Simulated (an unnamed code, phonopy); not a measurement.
## Aluminum: B_T against temperature, fitted and tested on a withheld row

System: Aluminum, 1 Al in the cell, space group Fm-3m. Cell as run: a = 2.816, b = 2.816, c = 2.816 Å, angles 60.0, 60.0, 60.0°, 1 atoms. From the study “How Al (Aluminum, Fm-3m) expands on warming”.

Method: DFT LDA, scalar-relativistic, plane waves, PAW (unnamed code). C_P at room temperature is 98 % of the classical 3R an atom; C_V is 93 %, and the rest is expansion work. In this metal the study includes the electrons' free energy, which adds a term that grows with temperature, so the heat capacities need not level off at 3R.

Phonopy-qha, vinet fit of F(V) at each temperature.

Computed values, one withheld:

```tsv
temperature (K)	B_T (GPa)
100	79.13
150	77.89
200	76.52
250	75.09
300	73.62
350	72.12
400	70.59
450	69.03
500	67.43
550	?
600	64.16
650	62.48
700	60.77
750	59.03
800	57.26
```

Q: Choose a law, fit it, and give the withheld B_T (temperature = 550 K).

**Law.** Once most modes are excited, both the growth of the volume and the vibrations' own part of the curvature go almost in proportion to T, so B_T is close to a straight line. Only rows from 300 K up are used. In symbols, B_T = c0 + c1 τ, τ = T/100 K, with B_T in GPa.

**Fit.** Least squares on 10 rows: the means are 5.5 for τ and 65.649 for the value; the sums about the means are Sxx = 27.5 and Sxy = -89.995. So c1 = Sxy/Sxx = -3.2725 and c0 = 65.649 − c1 × 5.5 = 83.648.

```tsv
temperature (K)	τ	computed	fit	computed − fit
300	3	73.62	73.831	-0.210
350	3.5	72.12	72.194	-0.074
400	4	70.59	70.558	0.032
450	4.5	69.03	68.922	0.108
500	5	67.43	67.285	0.145
600	6	64.16	64.013	0.147
650	6.5	62.48	62.377	0.103
700	7	60.77	60.740	0.030
750	7.5	59.03	59.104	-0.074
800	8	57.26	57.468	-0.208
```

The modulus falls by 3.27 GPa for each 100 K, 4.4 % of its value at 300 K.

**Prediction.** At temperature = 550 K, τ = 5.5, so the law predicts 65.649 GPa. The computed value is 65.81 GPa, 0.161 above the prediction (0.2 % of it). The row lies between fitted rows, so this is an interpolation. The miss is 1.3 times the rms residual of the fit, 0.129.

Measured cost of this study's runs, whether or not they are used above (unnamed code, Al, 1 atom), all on 4 threads of Arm Neoverse V1, shared host:

| run | level | k-mesh | cutoff | q-mesh | wall time |
| --- | --- | --- | --- | --- | --- |
| SCF | LDA | 8×8×8 | 420 eV | – | 0.24 s |
| cell relaxation | LDA | 18×18×18 | 420 eV | – | 2.7 s |
| cell relaxation | LDA | 20×20×20 | 420 eV | – | 1.8 s |
| DFPT phonons and thermal expansion | LDA | 20×20×20 | 487.2 eV | 2×2×2 | 2 min |
| DFPT phonons and thermal expansion | LDA | 20×20×20 | 487.2 eV | 4×4×4 | 8.2 min |
| cell relaxation | PBE | 20×20×20 | 420 eV | – | 3.3 s |
| DFPT phonons and thermal expansion | PBE | 20×20×20 | 487.2 eV | 4×4×4 | 8.4 min |

[Logs are printed without paths, hosts, clocks, repeated set-up lines and the standing remarks that a program may print on its own settings, such as how far it seeks lower states.]

[Hosts, paths, dates, database ids (printed as entryN), source tags and the programs' standing remarks are cut or masked in the printed files.]

[A step with changed settings may run another functional than the one named; its input shows which.]

[Pressures of single members of a volume series are the stress at the run's cutoff; with an incomplete basis they can lie off −dE/dV of the same runs, and they are not shown converged.]
